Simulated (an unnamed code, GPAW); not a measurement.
# ZnF2 (model structure): what the settings do to the optical spectrum, part 2 of 2

Settings are changed, step by step, from a base run on ZnF2 (model structure). The cell was made here by substitution or stacking, whether or not such a phase is known. The cell is first relaxed with the unnamed code.

GPAW 26.7.0; DFT, RPBE, plane-wave PAW (GPAW data sets), scalar-relativistic, RPA, optical limit.

So far. Step 3 (Ground state): There is a gap, 4.46 eV on this mesh (points off the mesh can give less), so no carriers' term is needed. Step 7 (Broadening, 0.3 eV): The static polarisability hardly moves (0.3457 to 0.3453 Å).

## 8. A changed input

In this try the input is made faulty on purpose, to show what that does.

File df.py:

```python
from gpaw.response.df import DielectricFunction

df = DielectricFunction('full.gpw', frequencies={'type': 'nonlinear', 'domega0': 0.03, 'omega2': 8},
                        ecut=50,
                        eta=0.05,
                        nbands=51,
                        txt='df.txt')
for direction in ['z']:
    df.get_dielectric_function(xc='RPA', direction=direction, filename=f'df_{direction}.csv')
```

The run is started by

```sh
> OMP_NUM_THREADS=1 python df.py
```

Numbers of over 12 decimals in the logs are rounded to 6 here.

Output:

```text
Using integrator: PointIntegrator
NonLinearFrequencyDescriptor(from 0.000 to 45.857 eV, 454 points)
Nonperiodic BCs:  [False False  True]
Using integrator: PointIntegrator
NonLinearFrequencyDescriptor(from 0.000 to 45.857 eV, 454 points)
Nonperiodic BCs:  [False False  True]

Calculating chi0 body with:
    Ground state adapter containing:
    Number of spins: 1
    Number of kpoints: 324
    Number of irreducible kpoints: 55
    Number of completely occupied states: 13
    Number of partially occupied states: 13

    Linear response parametrization:
    q_c: [0.0, 0.0, 0.0]
    Number of frequency points: 454
    Planewave cutoff: 50.0
    Number of bands: 51
    Number of planewaves: 157
    Broadening (eta): 0.05

Integrating chi0 body.

Symmetries of q_c:
    Direct symmetries (Uq -> q): 8
    Indirect symmetries (TUq -> q): 8
In total 16 allowed symmetries.

55 groups of equivalent kpoints. 83.024691% reduction.

Integral kind: spectral function

Calculating chi0 optical extensions with:
    Ground state adapter containing:
    Number of spins: 1
    Number of kpoints: 324
    Number of irreducible kpoints: 55
    Number of completely occupied states: 13
    Number of partially occupied states: 13

    Linear response parametrization:
    Number of frequency points: 454
    Planewave cutoff: 50.0
    Number of bands: 51
    Number of planewaves: 157
    Broadening (eta): 0.05
Integrating chi0 head and wings.

Symmetries of q_c:
    Direct symmetries (Uq -> q): 8
    Indirect symmetries (TUq -> q): 8
In total 16 allowed symmetries.

55 groups of equivalent kpoints. 83.024691% reduction.

Integral kind: spectral function wings
```

The run finished. A setting was moved off its sound value on purpose, so it serves as a test and not as the result.

The fault put into the input: no Coulomb truncation for a sheet.

The cure is to go back to the base run's input.

## 9. Fewer bands

Against step 5, at the same geometry, the band count changes.

How many empty bands does the window need?

File df.py:

```python
from gpaw.response.df import DielectricFunction

df = DielectricFunction('full.gpw', frequencies={'type': 'nonlinear', 'domega0': 0.03, 'omega2': 8},
                        ecut=50,
                        eta=0.05,
                        nbands=25,
                        truncation='2D',
                        txt='df.txt')
for direction in ['x']:
    df.get_polarizability(xc='RPA', direction=direction, filename=f'df_{direction}.csv')
```

The run is started by

```sh
> OMP_NUM_THREADS=1 python df.py
```

Output:

```text
Using integrator: PointIntegrator
NonLinearFrequencyDescriptor(from 0.000 to 37.002 eV, 424 points)
Nonperiodic BCs:  [False False  True]
Using integrator: PointIntegrator
NonLinearFrequencyDescriptor(from 0.000 to 37.002 eV, 424 points)
Nonperiodic BCs:  [False False  True]

Calculating chi0 body with:
    Ground state adapter containing:
    Number of spins: 1
    Number of kpoints: 324
    Number of irreducible kpoints: 55
    Number of completely occupied states: 13
    Number of partially occupied states: 13

    Linear response parametrization:
    q_c: [0.0, 0.0, 0.0]
[...]
Calculating chi0 optical extensions with:
    Ground state adapter containing:
    Number of spins: 1
    Number of kpoints: 324
    Number of irreducible kpoints: 55
    Number of completely occupied states: 13
    Number of partially occupied states: 13

    Linear response parametrization:
    Number of frequency points: 424
    Planewave cutoff: 50.0
    Number of bands: 25
    Number of planewaves: 157
    Broadening (eta): 0.05
Integrating chi0 head and wings.

Symmetries of q_c:
    Direct symmetries (Uq -> q): 8
    Indirect symmetries (TUq -> q): 8
In total 16 allowed symmetries.

55 groups of equivalent kpoints. 83.024691% reduction.

Integral kind: spectral function wings
```

This step gave:

```
static polarisability along x : 0.2911 Å
```

The runs together. Absorbance of the free sheet against photon energy; read off at these points:

| photon energy (eV) | base run (%) | fewer bands (%) |
| --- | --- | --- |
| 0.50 | 8.0e-5 | 7.7e-5 |
| 1.00 | 3.3e-4 | 3.2e-4 |
| 1.50 | 8.0e-4 | 7.8e-4 |
| 2.00 | 0.00157 | 0.00153 |
| 2.50 | 0.00286 | 0.00279 |
| 3.00 | 0.00512 | 0.00502 |
| 3.50 | 0.00973 | 0.00958 |
| 4.00 | 0.0227 | 0.0225 |
| 4.50 | 0.159 | 0.158 |
| 5.00 | 1.34 | 1.33 |
| 5.50 | 1.16 | 1.16 |
| 6.00 | 1.12 | - |
| 6.50 | 1.05 | - |
| 7.00 | 1.13 | - |
| 7.50 | 1.82 | - |
| 8.00 | 1.50 | - |
| 8.50 | 1.35 | - |
| 9.00 | 2.42 | - |
| 9.50 | 2.38 | - |
| 10.00 | 2.31 | - |
| 10.50 | 2.07 | - |
| 11.00 | 3.76 | - |
| 11.50 | 3.32 | - |
| 12.00 | 2.71 | - |
| 12.50 | 3.01 | - |
| 13.00 | 2.83 | - |
| 13.08 | 2.97 | - |
| 13.50 | 2.60 | - |
| 14.00 | 2.92 | - |
| 14.40 | 3.82 | - |
| 14.50 | 3.31 | - |
| 14.87 | 4.03 | - |

The static polarisability goes from 0.346 to 0.291 Å.

## 10. Tetrahedron sum

Tetrahedron integration interpolates energies linearly between mesh points.

df.py: that of step 9 with these lines changed.

```diff
@@ -5,4 +5,5 @@
                         eta=0.05,
-                        nbands=25,
+                        nbands=51,
                         truncation='2D',
+                        integrationmode='tetrahedron integration',
                         txt='df.txt')
```

The run is started by

```sh
> OMP_NUM_THREADS=1 python df.py
```

Output:

```text
Using integrator: TetrahedronIntegrator
NonLinearFrequencyDescriptor(from 0.000 to 45.857 eV, 454 points)
Nonperiodic BCs:  [False False  True]
Using integrator: TetrahedronIntegrator
NonLinearFrequencyDescriptor(from 0.000 to 45.857 eV, 454 points)
Nonperiodic BCs:  [False False  True]

Calculating chi0 body with:
    Ground state adapter containing:
    Number of spins: 1
    Number of kpoints: 324
    Number of irreducible kpoints: 55
    Number of completely occupied states: 13
    Number of partially occupied states: 13

    Linear response parametrization:
[...]
55 groups of equivalent kpoints. 83.024691% reduction.

Calculating chi0 optical extensions with:
    Ground state adapter containing:
    Number of spins: 1
    Number of kpoints: 324
    Number of irreducible kpoints: 55
    Number of completely occupied states: 13
    Number of partially occupied states: 13

    Linear response parametrization:
    Number of frequency points: 454
    Planewave cutoff: 50.0
    Number of bands: 51
    Number of planewaves: 157
    Broadening (eta): 0.05
Integrating chi0 head and wings.

Symmetries of q_c:
    Direct symmetries (Uq -> q): 8
    Indirect symmetries (TUq -> q): 8
In total 16 allowed symmetries.

55 groups of equivalent kpoints. 83.024691% reduction.
```

This step gave:

* static polarisability along x: 0.3447 Å

The tetrahedron sum gives smoother curves; where it departs from the point sum, at least one of the two isn't converged on this mesh.

The absorbance of the free sheet has structure finer than the step of the table below, so its rows give means over 0.25 eV, whole bins alone (the curve runs from 0 to 15.0 eV). Peaks (eV: height): base run 7.496: 1.84, 7.788: 2.22, 9.088: 2.53, 10.306: 2.56, 11.029: 3.90, 14.402: 3.82, 14.865: 4.04; tetrahedron sum 7.788: 2.01, 11.029: 3.88.

The runs together. Absorbance of the free sheet against photon energy; means over each step:

| photon energy (eV) | base run (%) | tetrahedron sum (%) |
| --- | --- | --- |
| 1.00 | 3.3e-4 | 3.3e-4 |
| 1.25 | 5.4e-4 | 5.3e-4 |
| 1.50 | 8.0e-4 | 7.9e-4 |
| 1.75 | 0.00114 | 0.00113 |
| 2.00 | 0.00158 | 0.00156 |
| 2.25 | 0.00214 | 0.00211 |
| 2.50 | 0.00287 | 0.00282 |
| 2.75 | 0.00383 | 0.00377 |
| 3.00 | 0.00514 | 0.00505 |
| 3.25 | 0.00700 | 0.00685 |
| 3.50 | 0.00981 | 0.00954 |
| 3.75 | 0.0144 | 0.0139 |
| 4.00 | 0.0232 | 0.0221 |
| 4.25 | 0.0458 | 0.0423 |
| 4.50 | 0.226 | 0.181 |
| 4.75 | 1.10 | 1.01 |
| 5.00 | 1.26 | 1.27 |
| 5.25 | 1.22 | 1.22 |
| 5.50 | 1.15 | 1.15 |
| 5.75 | 0.999 | 1.09 |
| 6.00 | 1.14 | 1.07 |
| 6.25 | 1.03 | 1.06 |
| 6.50 | 1.06 | 1.06 |
| 6.75 | 1.04 | 1.07 |
| 7.00 | 1.15 | 1.12 |
| 7.25 | 1.06 | 1.20 |
| 7.50 | 1.52 | 1.40 |
| 7.75 | 1.82 | 1.85 |
| 8.00 | 1.57 | 1.60 |
| 8.25 | 1.31 | 1.34 |
| 8.50 | 1.42 | 1.36 |
| 8.75 | 1.88 | 1.87 |
| 9.00 | 2.43 | 2.38 |
| 9.25 | 2.26 | 2.30 |
| 9.50 | 2.29 | 2.24 |
| 9.75 | 2.08 | 2.14 |
| 10.00 | 2.16 | 2.12 |
| 10.25 | 2.17 | 2.19 |
| 10.50 | 2.24 | 2.31 |
| 10.75 | 2.86 | 2.83 |
| 11.00 | 3.59 | 3.65 |
| 11.25 | 3.36 | 3.45 |
| 11.50 | 3.26 | 3.26 |
| 11.75 | 2.96 | 2.94 |
| 12.00 | 2.72 | 2.70 |
| 12.25 | 2.94 | 2.95 |
| 12.50 | 2.89 | 2.80 |
| 12.75 | 2.82 | 2.80 |
| 13.00 | 2.90 | 2.91 |
| 13.25 | 2.72 | 2.74 |
| 13.50 | 2.66 | 2.72 |
| 13.75 | 2.85 | 2.74 |
| 14.00 | 2.87 | 2.76 |
| 14.25 | 3.22 | 3.06 |
| 14.50 | 3.42 | 3.40 |
| 14.75 | 3.75 | 3.77 |

The static polarisability goes from 0.346 to 0.345 Å.

## 11. Result

Missteps, static runs and runs along another axis are left out of this table.

The series side by side:

| no. | run | static polarisability along x (Å) |
| --- | --- | --- |
| 1 | dielectric function, RPA | 0.3457 |
| 2 | broadening, 0.3 eV | 0.3453 |
| 3 | fewer bands | 0.2911 |
| 4 | tetrahedron sum | 0.3447 |

## 12. What came out

```
static polarisability along x : 0.346 Å
```

In words: The static polarisability, missteps apart, moves most in “fewer bands” (-16 %). It changes by under 1 % in “tetrahedron sum” and “broadening, 0.3 eV”. On the mesh the gap is 4.46 eV and the least direct gap 4.57 eV, so on this mesh the band edges lie at different points. Across the runs of step 11 the static polarisability along x runs from 0.291 Å (fewer bands) to 0.346 Å (dielectric function, RPA). Excitons and phonon-assisted transitions are missing; RPBE gaps are as a rule too small, which pulls the onset down and the polarisability up. GPAW gives the polarisability directly, with the Coulomb interaction cut off across the sheet. In this version of GPAW the matrix elements of the optical limit are incomplete, which can lower ε − 1 by up to a tenth where first-row anions or d states rule, and shift it by more in d metals. In the base run the sum runs over mesh points 0.10 Å⁻¹ apart with no interpolation, so peaks are partly noise of the mesh and static values carry its error.

[Machine, clock and banner lines and Python warnings are left out of the logs.]

[Logs are printed without paths, hosts, clocks, repeated set-up lines and the standing remarks that a program may print on its own settings, such as how far it seeks lower states.]

[Hosts, paths, dates, database ids (printed as entryN), source tags and the programs' standing remarks are cut or masked in the printed files.]
